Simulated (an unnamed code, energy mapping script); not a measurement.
## Spin model of FeH2O2 monolayer from collinear orders

Wanted: the magnetic order of FeH2O2 monolayer, its couplings and an estimate of its ordering temperature, by PBE+U (5.4 eV).

Main program and level: unnamed code; PBE with U = 5.4 eV on Fe d, ortho-atomic projectors, SCF threshold 1e-09 eV, broyden mixing with step 0.1, cutoff 350 eV; plane waves, U on orthogonalised atomic orbitals unless named otherwise, collinear spin, no spin–orbit coupling.

## 1. Starting point

The cell holds 5 atoms: 1 Fe, 2 O and 2 H. Cell: a = 3.243 Å, b = 3.243 Å, c = 18.976 Å, α = 90.0°, β = 90.0°, γ = 120.0°. It derives from FeH2O2. one layer cut from the bulk crystal, unrelaxed, 15 A of vacuum. Vacuum lies along c.

The cell comes from a database of computed structures, and need not be the one that the compound takes in experiment.

A Hubbard U penalises fractional filling of the shell. It raises the cost of virtual hops to the neighbours, so couplings that rest on such hops usually weaken. Settings are also changed on purpose: SCF threshold 1e-09 eV, broyden mixing with step 0.1, cutoff 350 eV.

## 2. One set of occupation matrices for all orders

A corrected shell can settle in several orbital fillings. One parallel run, with an occupation width a fifth wider than the orders use, therefore is to supply the occupation matrices. All orders start from them.

Contents of input.yaml:

```yaml
crystal:
  lattice:
    - [3.243343328, 2.89e-07, 0.0]
    - [-1.621671914, 2.808817571, 0.0]
    - [0.0, 0.0, 18.975529]
  atoms:
    - { symbol: Fe, position: [0.0, 0.0, 0.5], spin: 4.0 }
    - { symbol: O, position: [0.666666667, 0.333333333, 0.446178] }
    - { symbol: O, position: [0.333333333, 0.666666667, 0.553822] }
    - { symbol: H, position: [0.333333333, 0.666666667, 0.604754] }
    - { symbol: H, position: [0.666666667, 0.333333333, 0.395246] }
magnetization:
  spin_polarized: true
kpoints:
  mp_grid: { grid: [9, 9, 1] }
hamiltonian:
  xc: pbe
  hubbard:
    sites: [{ species: Fe, l: d, u_eff: 5.4 }]
    projectors: ortho-atomic
scf:
  occupations: { method: fermi_dirac, width: 0.06 }
  convergence: { dr2_threshold: 1.0e-09 }
  mixing: { algorithm: broyden, beta: 0.1 }
output:
  eigenvalues: true
basis:
  ecutwfc: 350.0
```

On the command line:

```
> dft run input.yaml --threads 4 --pin off --max-ram 8192MiB --backend cpu --events-out ev --progress --plain --runs-dir out
```

Numbers of over 12 decimals in the logs are rounded to 6 here.

What it wrote:

```text
Warning: basis.ecutwfc = 350 eV is below the records' recommended 420 eV, and the density's cutoff is lower with it unless basis.ecutrho_ratio is high enough to keep the records' density cutoff: compare with a run at a higher cutoff
Engine: dft, aarch64-unknown-linux-gnu
Pseudopotentials: kind: paw
Pseudopotential: Fe, paw, valence charge 16, recommended cutoff 420 eV (normal), Fe.paw
Pseudopotential: O, paw, valence charge 6, recommended cutoff 420 eV (normal), O.paw
Pseudopotential: H, paw, valence charge 1, recommended cutoff 420 eV (normal), H.paw
Functional definition: PBE
  parameter kappa = 0.804
  parameter beta = 0.066725
  exchange = pbe_x(kappa = kappa, mu = beta*pi^2/3)
  correlation = pbe_c(beta = beta)
Crystal: 5 atoms, lattice volume = 172.866 Å³
Basis set: ecut = 350 eV, 2517 PW (Γ)
Bands: 22, of which v1, the nominal top of the filled ones, is band 15 counted from 1 (14 counted from 0)
Symmetry: 12 space group operations
Space group: P-3m1 (ITA 164), of the structure as read, at distance tolerance 5.6e-5 Å
Magnetic group: BNS 164.85 (UNI 1315), of the structure as read, at distance tolerance 5.6e-5 Å
k-points: 12 of 81
Non-local potential: Fe, projectors of the file, l = 0: 3, l = 1: 2, l = 2: 3, l = 3: 1
Non-local potential: O, projectors of the file, l = 0: 2, l = 1: 2, l = 2: 1
Non-local potential: H, projectors of the file, l = 0: 2, l = 1: 1
PAW form: soft (Blöchl's): semilocal exchange-correlation on the pseudo side does not see the compensation charge
PAW one-centre angular grid: Fe, 590 points (default); XC on 64 Gauss nodes
PAW one-centre angular grid: O, 110 points (default); XC on 64 Gauss nodes
PAW one-centre angular grid: H, 110 points (default); XC on 64 Gauss nodes
Initial density: superposition of atomic densities (neutral atoms: chi_scale 0, normalization atom)
Starting moments: Σ|m| = 4 μB on 1 of 5 sites
Initial wavefunctions: pseudopotential atomic-orbital guess
Functional: x = pbe(κ = 0.804, μ = 0.219515), c = pbe(β = 0.066725)
SCF iter   1: F=—  HF=-5646.638859 eV  |F-HF|=—  |Δ(HF+E_count)|=         —  Δρ=4.03e-2 (↑4.03e-2 ↓3.86e-2)  dr2=1.13e1  dr2_m=1.30e-1  M=4.020 μB ∫|m|=4.023 μB  β_m=1.00  ethr=3.10e-3  ⟨swp⟩=7.2  Hψ=2797  notcnv=0
preconditioner: auto → none  [metal: Δε(μ)=0.027 eV  Ē_g=11.992 eV  σ=0.060 eV  W_gap=0.11  n_scr=12 (ndim 8)  ℏωp=12.0 eV  f_vac=0.676  D(μ)=3.68/eV (n_scr^D=10)  sad-step TF]
SCF iter   2: F=—  HF=-5645.740416 eV  |F-HF|=—  |Δ(HF+E_count)|=   8.98e-1  Δρ=3.27e-2 (↑3.27e-2 ↓3.07e-2)  dr2=8.26e0  dr2_m=7.36e-3  M=4.003 μB ∫|m|=4.013 μB  β_m=1.00  ethr=3.10e-3  ⟨swp⟩=2.4  Hψ=948  notcnv=0  defer=15  κ⁻¹=1.0e0(r=1)
[...]
SCF 2 converged in 15 iterations: F = -5645.324746 eV  dr2 = 1.17e-10
[...]
SCF 3 converged in 9 iterations: F = -5645.201343 eV  dr2 = 1.39e-10
[...]
SCF 4 converged in 9 iterations: F = -5645.324746 eV  dr2 = 8.37e-11
[...]
eigensolver tolerance schedule: the retry pair's looser diagonalisation over-reported the residual by 238200.24 of it (diagonalisation noise at an unbounded share of the residual, at the tolerance the schedule requests for it); recorded, not acted on — ethr = c·dr2/N_el stays at c = 1.0e-1
[...]
SCF 5 converged in 3 iterations: F = -5645.324746 eV  dr2 = 8.96e-11
the run went on to a lower state: an SCF from another whole filling of 1 corrected shell (1 electron), with the run's symmetry operations kept, reached one 1.1758 eV below the state on which the run stood (F = -5644.148987 eV). Another filling can lie lower. Whole fillings of corrected shells: 3 of 3 tried, 0 with no close
[...]
an SCF along what the orbitals of the run's state read of its open shells (or to have them read: on a GPU, or by another smearing), with 8 of the crystal's symmetry operations given up (25 k-points in place of 12), reached no lower state that the run goes on to. This is no proof of a minimum
SCF converged after 3 iterations
Magnetization: 4.0000 μB (17.0000 up, 13.0000 down)
Absolute magnetization: 4.0140 μB (∫|ρ↑−ρ↓|, with the PAW one-centre terms)
Spin contamination: 0.0054 ħ² per cell (⟨S²⟩ above its minimum at these occupations)
Per-site moments (μB) at R_I (Å): [(3.498238, 0.879842), (0.031615, 0.398665), (0.031615, 0.398665), (0.00159993, 0.398665), (0.00159993, 0.398665)]
Free energy (F): -5645.324746 eV
Harris-Foulkes:  -5645.324746 eV  (|F-HF|=6.18e-11)
Internal energy: -5645.324746 eV  (E = F + TS)
E sigma→0 (E₀):  -5645.324746 eV
Entropy (-TS):   -0.000000 eV (-0.000 meV/atom)
Fermi energy:    0.000647 eV
--- Per-component energies (eV) ---
  E_band       = -657.963047
  E_kinetic    = 719.480574
  E_local      = -23222.114548  (includes V_loc(G=0)·N_el)
  E_nonlocal   = 332.966444
  E_hartree    = 11133.324609
  E_xc         = -278.902294
  E_vxc        = -357.078423  (∫ρ·V_xc dr)
  E_hubbard    = 0.723538  (on-site DFT+U / exact-exchange correction)
  E_vhub       = -15.413929  (the Hubbard potential's part of the band-sum identity)
  E_paw        = -1690.982964  (= ΣΔE_a)
  E_vpaw       = -382.455840  (= ΣTr[D̂ρ^β])
  E_aug_tail   = 0.004144  (compensation charges beyond the density's cutoff)
  E_ewald      = 7360.175751
  E_smearing   = -0.000000  (= −TS)
  E_closure    = -0.000000  (closes the sum)
  Σ components = -5645.324746   (vs F -5645.324746, Δ=0.00e0)
--- Band table (eV; the first three rows and the last of 24) ---
  k-point 0 ↑: bands = [... 11 lower, -5.3436, -3.5803, -2.7527, -2.7527, -1.0423, -1.0423, 0.8817, 1.4357, ... 3 higher]
  k-point 1 ↑: bands = [... 11 lower, -5.4182, -3.6982, -2.9703, -2.7827, -1.3770, -1.0846, 1.2181, 1.6777, ... 3 higher]
  k-point 2 ↑: bands = [... 11 lower, -5.3771, -3.9947, -3.2791, -2.9624, -2.0782, -1.1263, 2.0323, 2.3323, ... 3 higher]
  k-point 11 ↓: bands = [... 11 lower, -3.5906, -1.7989, 3.5717, 3.5717, 4.9518, 4.9518, 6.3318, 6.3318, ... 3 higher]
Occupation matrices written to <dir>
```

Run time: 62 s. Hardware: 4 threads of Arm Neoverse V1, shared host; peak memory 0.65 GiB; 4 min of CPU time.

The run finished with changed settings (dr2 = 1e-09, mix = ["broyden", 0.1] and ecut = 350); it serves as a test.

## 3. Parallel start in cell A (10 atoms)

Each cell gets its own parallel run on the same mesh, so that most of the mesh error cancels in the differences.

Contents of input.yaml:

```yaml
crystal:
  lattice:
    - [3.243343328, 2.89e-07, 0.0]
    - [-3.243343828, 5.617635142, 0.0]
    - [0.0, 0.0, 18.975529]
  atoms:
    - { symbol: Fe, position: [0.0, 0.0, 0.5], spin: 4.0 }
    - { symbol: Fe, position: [0.0, 0.5, 0.5], spin: 4.0 }
    - { symbol: O, position: [0.666666667, 0.166666666, 0.446178] }
    - { symbol: O, position: [0.666666667, 0.666666667, 0.446178] }
    - { symbol: O, position: [0.333333333, 0.333333334, 0.553822] }
    - { symbol: O, position: [0.333333333, 0.833333333, 0.553822] }
    - { symbol: H, position: [0.333333333, 0.333333334, 0.604754] }
    - { symbol: H, position: [0.333333333, 0.833333333, 0.604754] }
    - { symbol: H, position: [0.666666667, 0.166666666, 0.395246] }
    - { symbol: H, position: [0.666666667, 0.666666667, 0.395246] }
magnetization:
  spin_polarized: true
kpoints:
  mp_grid: { grid: [10, 5, 1] }
hamiltonian:
  xc: pbe
  hubbard:
    sites:
      - { species: Fe, l: d, u_eff: 5.4 }
      - { site: 0, l: d, u_eff: 5.4, starting_ns: [{ spin: up, occupation_matrix: fe1_major }, { spin: down, occupation_matrix: fe1_minor }] }
      - { site: 1, l: d, u_eff: 5.4, starting_ns: [{ spin: up, occupation_matrix: fe1_major }, { spin: down, occupation_matrix: fe1_minor }] }
    projectors: ortho-atomic
    occupation_matrices:
      fe1_major:
        matrix:
          - [0.997, 0.0, 0.0, 0.0, 0.0]
          - [0.0, 0.998, 0.0, 0.0, -0.002]
          - [0.0, 0.0, 0.998, -0.002, 0.0]
          - [0.0, 0.0, -0.002, 0.997, 0.0]
          - [0.0, -0.002, 0.0, 0.0, 0.997]
      fe1_minor:
        matrix:
          - [0.989, 0.0, 0.0, 0.0, 0.0]
          - [0.0, 0.071, 0.0, 0.0, 0.042]
          - [0.0, 0.0, 0.071, 0.042, 0.0]
          - [0.0, 0.0, 0.042, 0.063, 0.0]
          - [0.0, 0.042, 0.0, 0.0, 0.063]
scf:
  occupations: { method: fermi_dirac, width: 0.05 }
  convergence: { dr2_threshold: 1.0e-09 }
  mixing: { algorithm: broyden, beta: 0.1 }
output:
  eigenvalues: true
basis:
  ecutwfc: 350.0
```

What it wrote:

```text
[...]
Crystal: 10 atoms, lattice volume = 345.733 Å³
Basis set: ecut = 350 eV, 5085 PW (Γ)
Bands: 44, of which v1, the nominal top of the filled ones, is band 30 counted from 1 (29 counted from 0)
Symmetry: 8 space group operations
[...]
k-points: 18 of 50
[...]
Starting moments: Σ|m| = 8 μB on 2 of 10 sites
[...]
SCF iter   1: F=—  HF=-11296.579093 eV  |F-HF|=—  |Δ(HF+E_count)|=         —  Δρ=4.94e-2 (↑4.02e-2 ↓4.94e-2)  dr2=2.32e1  dr2_m=9.58e-1  M=8.000 μB ∫|m|=8.027 μB  β_m=1.00  ethr=3.10e-3  ⟨swp⟩=8.3  Hψ=7537  notcnv=0  defer=11
[...]
spin=Collinear: Resta preconditioning applied to the charge; magnetization (m = ρ↑ − ρ↓) channel mixes plain (no charge-response kernel on spin).
SCF iter   2: F=—  HF=-11293.933921 eV  |F-HF|=—  |Δ(HF+E_count)|=    2.65e0  Δρ=3.38e-2 (↑3.38e-2 ↓3.15e-2)  dr2=1.44e1  dr2_m=1.20e-2  M=8.000 μB ∫|m|=8.048 μB  β_m=1.00  ethr=3.10e-3  ⟨swp⟩=2.2  Hψ=2802  notcnv=0  defer=217  κ⁻¹=1.0e0(r=1)
[...]
SCF iter  23: F=-11290.647652 eV  HF=-11290.647652 eV  |F-HF|=1.44e-10  |Δ(HF+E_count)|=   7.46e-9  Δρ=8.40e-8 (↑4.48e-8 ↓8.40e-8)  dr2=1.58e-11  dr2_m=1.86e-12  M=8.000 μB ∫|m|=8.029 μB  ethr=1.00e-12  ⟨swp⟩=3.2  Hψ=3973  notcnv=0
SCF 1 converged in 23 iterations: F = -11290.647652 eV  dr2 = 1.58e-11
[...]
this state was not tested for a lower state beside it, because the mixer in use, unlike msr1, does not test its closes by its own steps (another_mixer; see scf.mixing.algorithm and scf.lower_state_search)
SCF converged after 23 iterations
Magnetization: 8.0000 μB (34.0000 up, 26.0000 down)
Absolute magnetization: 8.0281 μB (∫|ρ↑−ρ↓|, with the PAW one-centre terms)
[...]
Per-site moments (μB) at R_I (Å): [(3.498244, 0.879842), (3.498244, 0.879842), (0.031612, 0.398665), (0.031612, 0.398665), (0.031612, 0.398665), (0.031612, 0.398665), (0.00160001, 0.398665), (0.00160001, 0.398665), (0.00160001, 0.398665), (0.00160001, 0.398665)]
Free energy (F): -11290.647652 eV
[...]
Internal energy: -11290.647652 eV  (E = F + TS)
E sigma→0 (E₀):  -11290.647652 eV
Fermi energy:    -0.011294 eV
[...]
--- Specified on-site occupations, and those of the state reported ---
  electrons in the specified blocks: 12.4880 specified, 12.4896 found
  site 1 (l=d) ↑: largest change of an orbital's occupation 0.0005; electrons 4.9870 specified, 4.9868 found; spectral distance 0.0009
[...]
site 0 (l=d) ↓: largest change of an orbital's occupation 0.0004; electrons 1.2570 specified, 1.2580 found; spectral distance 0.0006
[...]
--- Band table (eV; the first three rows and the last of 36) ---
  k-point 0 ↑: bands = [... 26 lower, -3.8071, -3.5804, -2.8198, -2.7529, -2.7528, -1.0424, -1.0424, -1.0296, ... 10 higher]
  k-point 1 ↑: bands = [... 26 lower, -3.6752, -3.6076, -2.9362, -2.7757, -2.7749, -1.3176, -1.0776, -1.0557, ... 10 higher]
  k-point 2 ↑: bands = [... 26 lower, -3.4977, -3.2215, -3.2187, -2.9076, -2.5091, -1.9331, -1.1233, -1.1064, ... 10 higher]
  k-point 17 ↓: bands = [... 26 lower, 3.4478, 3.4478, 3.6324, 3.6324, 4.5147, 4.5147, 4.6174, 4.6174, ... 10 higher]
Occupation matrices written to <dir>
```

Elapsed: 14 s, on 4 threads; peak memory 0.85 GiB.

The run ends ferromagnetic.

## 4. Run 2 (compensated +−; cell A, 10 atoms)

This order reverses 4 of the 6 neighbours at 3.24 Å, 4 of the 6 neighbours at 5.62 Å and 0 of the 6 neighbours at 6.49 Å, counted for an average magnetic atom.

input.yaml, as its differences from that of step 3:

```diff
@@ -7,3 +7,3 @@
     - { symbol: Fe, position: [0.0, 0.0, 0.5], spin: 4.0 }
-    - { symbol: Fe, position: [0.0, 0.5, 0.5], spin: 4.0 }
+    - { symbol: Fe, position: [0.0, 0.5, 0.5], spin: -4.0 }
     - { symbol: O, position: [0.666666667, 0.166666666, 0.446178] }
@@ -26,3 +26,3 @@
       - { site: 0, l: d, u_eff: 5.4, starting_ns: [{ spin: up, occupation_matrix: fe1_major }, { spin: down, occupation_matrix: fe1_minor }] }
-      - { site: 1, l: d, u_eff: 5.4, starting_ns: [{ spin: up, occupation_matrix: fe1_major }, { spin: down, occupation_matrix: fe1_minor }] }
+      - { site: 1, l: d, u_eff: 5.4, starting_ns: [{ spin: up, occupation_matrix: fe1_minor }, { spin: down, occupation_matrix: fe1_major }] }
     projectors: ortho-atomic
```

What it wrote:

```text
[...]
Crystal: 10 atoms, lattice volume = 345.733 Å³
Basis set: ecut = 350 eV, 5085 PW (Γ)
Bands: 44, of which v1, the nominal top of the filled ones, is band 30 counted from 1 (29 counted from 0)
Symmetry: 4 space group operations
[...]
k-points: 18 of 50
[...]
Starting moments: Σ|m| = 8 μB on 2 of 10 sites
Starting magnetic order: antiferromagnet; a translation exchanges its spin sublattices: spin-degenerate at every k-point
[...]
SCF iter   1: F=—  HF=-11296.588198 eV  |F-HF|=—  |Δ(HF+E_count)|=         —  Δρ=4.50e-2 (↑4.50e-2 ↓4.50e-2)  dr2=2.32e1  dr2_m=9.52e-1  M=0.000 μB ∫|m|=7.857 μB  β_m=1.00  ethr=3.10e-3  ⟨swp⟩=7.7  Hψ=3789  notcnv=0  defer=14
[...]
SCF iter  41: F=—  HF=-11290.649674 eV  |F-HF|=—  |Δ(HF+E_count)|=   1.10e-4  Δρ=6.91e-6 (↑6.91e-6 ↓6.91e-6)  dr2=4.54e-8  dr2_m=1.09e-7  M=0.000 μB ∫|m|=7.819 μB  ethr=1.48e-10  ⟨swp⟩=13.1  Hψ=5507  notcnv=0
[...]
iteration 41: the SCF's residuals had fallen too slowly under its mixing. It goes on by minimising its free energy, and can end on another state than longer mixing would; under `scf.algorithm: density_mixing` no SCF does so, but by `scf.convergence.dm_fallback`
SCF iter  42: F=—  HF=-11290.649683 eV  |F-HF|=—  |Δ(HF+E_count)|=   9.29e-6  Δρ=5.08e-6 (↑5.08e-6 ↓5.08e-6)  dr2=8.02e-8  dr2_m=5.31e-8  M=0.000 μB ∫|m|=7.819 μB  ethr=7.57e-11  ⟨swp⟩=2.7  Hψ=3918  notcnv=0
[...]
SCF iter  48: F=-11290.649687 eV  HF=-11290.649687 eV  |F-HF|=5.09e-11  |Δ(HF+E_count)|=  3.64e-12  Δρ=7.86e-8 (↑7.86e-8 ↓7.86e-8)  dr2=3.95e-11  dr2_m=3.09e-12  M=0.000 μB ∫|m|=7.818 μB  ethr=1.00e-12  ⟨swp⟩=1.0  Hψ=2106  notcnv=0
SCF 1 converged in 48 iterations: F = -11290.649687 eV  dr2 = 3.95e-11
[...]
WARN: this state was not checked for a lower one beside it: the run's test of it (scf.lower_state_search) could not run behind this SCF: the input's occupations specify this state, and scf.lower_state_search is neither standard nor full (specified_state)
SCF converged after 48 iterations
Stability not told: the SCF's own minimisation came to no verdict on its close; the lowest value that the minimisation read is 2.8e-2 (residual 8.0e-4): no lower mode is shown, and none is ruled out
Magnetization: 0.0000 μB (30.0000 up, 30.0000 down)
Absolute magnetization: 7.8191 μB (∫|ρ↑−ρ↓|, with the PAW one-centre terms)
[...]
Per-site moments (μB) at R_I (Å): [(3.491691, 0.879842), (-3.491691, 0.879842), (0.010204, 0.398665), (-0.010204, 0.398665), (-0.010204, 0.398665), (0.010204, 0.398665), (-0.000362712, 0.398665), (0.000362712, 0.398665), (0.000362712, 0.398665), (-0.000362712, 0.398665)]
Free energy (F): -11290.649687 eV
[...]
Internal energy: -11290.649687 eV  (E = F + TS)
E sigma→0 (E₀):  -11290.649687 eV
Fermi energy:    -0.032604 eV
[...]
--- Specified on-site occupations, and those of the state reported ---
  electrons in the specified blocks: 12.4880 specified, 12.4930 found
[...]
--- Band table (eV; the first three rows and the last of 36) ---
  k-point 0 ↑: bands = [... 26 lower, -2.6672, -1.8020, -1.6614, -1.1427, 0.9570, 1.4691, 2.4019, 3.3184, ... 10 higher]
  k-point 1 ↑: bands = [... 26 lower, -2.7250, -1.8918, -1.6727, -1.1199, 1.2225, 1.6356, 2.6051, 3.4437, ... 10 higher]
  k-point 2 ↑: bands = [... 26 lower, -2.8595, -2.1431, -1.6455, -1.0826, 1.8860, 2.1134, 2.8152, 2.9086, ... 10 higher]
  k-point 17 ↓: bands = [... 26 lower, -3.5530, -2.0326, -1.7268, -1.7139, 3.4536, 3.6053, 4.4774, 4.5836, ... 10 higher]
Occupation matrices written to <dir>
```

Wall time 32 s (4 threads); peak memory 1.1 GiB.

The run ends antiferromagnetic, 1.02 meV a magnetic atom below the parallel order of its cell.

[end of part 1 of 3]

[Logs and program files are shortened in this print: banners, set-up blocks, solver, clock and traceback lines can be left out without a mark of their own.]

[Logs are printed without paths, hosts, clocks, repeated set-up lines and the standing remarks that a program may print on its own settings, such as how far it seeks lower states.]

[Hosts, paths, dates, database ids (printed as entryN), source tags and the programs' standing remarks are cut or masked in the printed files.]

[Where a cell is said to come from a database of computed structures, the database is the Materials Project.]
